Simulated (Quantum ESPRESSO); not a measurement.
## Li2O: heat capacity C_V against temperature, fitted and tested on a withheld row

System: Li2O, 2 Li and 1 O in the cell, space group Fm-3m. Cell as run: a = 3.176, b = 3.176, c = 3.176 Å, angles 60.0, 60.0, 60.0°, 3 atoms. From the study “Li2O (Fm-3m): from the cell to the phonon bands”.

Method: DFT LDA, scalar-relativistic, plane waves, PseudoDojo norm-conserving pseudopotentials (Quantum ESPRESSO 7.5). Settings shared by all rows: cutoff 92 Ry, 8×8×8 k-mesh, fixed occupations, 4×4×4 q-mesh, acoustic sum rule “simple”, DOS mesh 17×17×17. These are harmonic frequencies at zero temperature: anharmonic shifts and linewidths and thermal expansion are left out.

Harmonic thermodynamic functions per atom, summed over the density of states scaled to three modes an atom; melting is ignored.

Computed values, one withheld:

| temperature (K) | heat capacity C_V (J/mol-atom/K) |
| --- | --- |
| 0 | 0.00 |
| 50 | 0.32 |
| 100 | 2.99 |
| 200 | 11.38 |
| 300 | 16.85 |
| 400 | 19.79 |
| 500 | 21.43 |
| 600 | ? |
| 700 | 23.05 |
| 800 | 23.47 |
| 900 | 23.77 |
| 1000 | 23.98 |

Choose a law, fit it, and give the withheld heat capacity C_V (temperature = 600 K).

**Law.** At high temperature the harmonic heat capacity approaches 3R as C_V = 3R (1 − Θ²/20T²), a straight line in 1/T², with Θ the second-moment Debye temperature. Only rows above 0.85 × 3R are used. In symbols, C_V = c0 + c1 (10⁴/T²), with heat capacity C_V in J/mol-atom/K.

**Fit.** Least squares on 5 rows: the means are 0.0196758 for 10⁴/T² and 23.14 for the value; the sums about the means are Sxx = 5.7737e-4 and Sxy = -0.0489025. So c1 = Sxy/Sxx = -84.6994 and c0 = 23.14 − c1 × 0.0196758 = 24.8065.

| temperature (K) | 10⁴/T² | computed | fit | computed − fit |
| --- | --- | --- | --- | --- |
| 500 | 0.04 | 21.43 | 21.419 | 0.011 |
| 700 | 0.020408 | 23.05 | 23.078 | -0.028 |
| 800 | 0.015625 | 23.47 | 23.483 | -0.013 |
| 900 | 0.012346 | 23.77 | 23.761 | 0.009 |
| 1000 | 0.01 | 23.98 | 23.960 | 0.020 |

The intercept, 24.81, stands against 3R = 24.94 J/(mol K). From the slope, Θ = √(−20 × 10⁴ c1 / c0) = 826 K. The 1/T⁴ term that the line leaves out flattens the slope, so this Θ is somewhat low.

**Prediction.** At temperature = 600 K, 10⁴/T² = 0.027778, so the law predicts 22.454 J/mol-atom/K. The computed value is 22.42 J/mol-atom/K, 0.034 below the prediction (0.2 % of it). The row lies between fitted rows, so this is an interpolation. The miss is 1.9 times the rms residual of the fit, 0.018.

Wall times in the study that this comes from, which may hold more runs than are used here (LDA, Li2O, 3 atoms, k-mesh 8×8×8, cutoff 92 Ry), on shared hosts:

| program | run | q-mesh | hardware | wall time |
| --- | --- | --- | --- | --- |
| Quantum ESPRESSO's pw.x | SCF | – | 4 MPI ranks of Arm Neoverse V1 | 4 s |
| Quantum ESPRESSO's ph.x | phonons by linear response | 4×4×4 | 4 MPI ranks of Arm Neoverse V1 | 28 min |
| Quantum ESPRESSO's matdyn.x | phonon density of states | 4×4×4 | 1 thread of Arm Neoverse V1 | 20 s |

Each time is that of one step. Some steps read the files of earlier runs, which need not all be listed here.

[Hosts, paths, dates, database ids (printed as entryN), source tags and the programs' standing remarks are cut or masked in the printed files.]
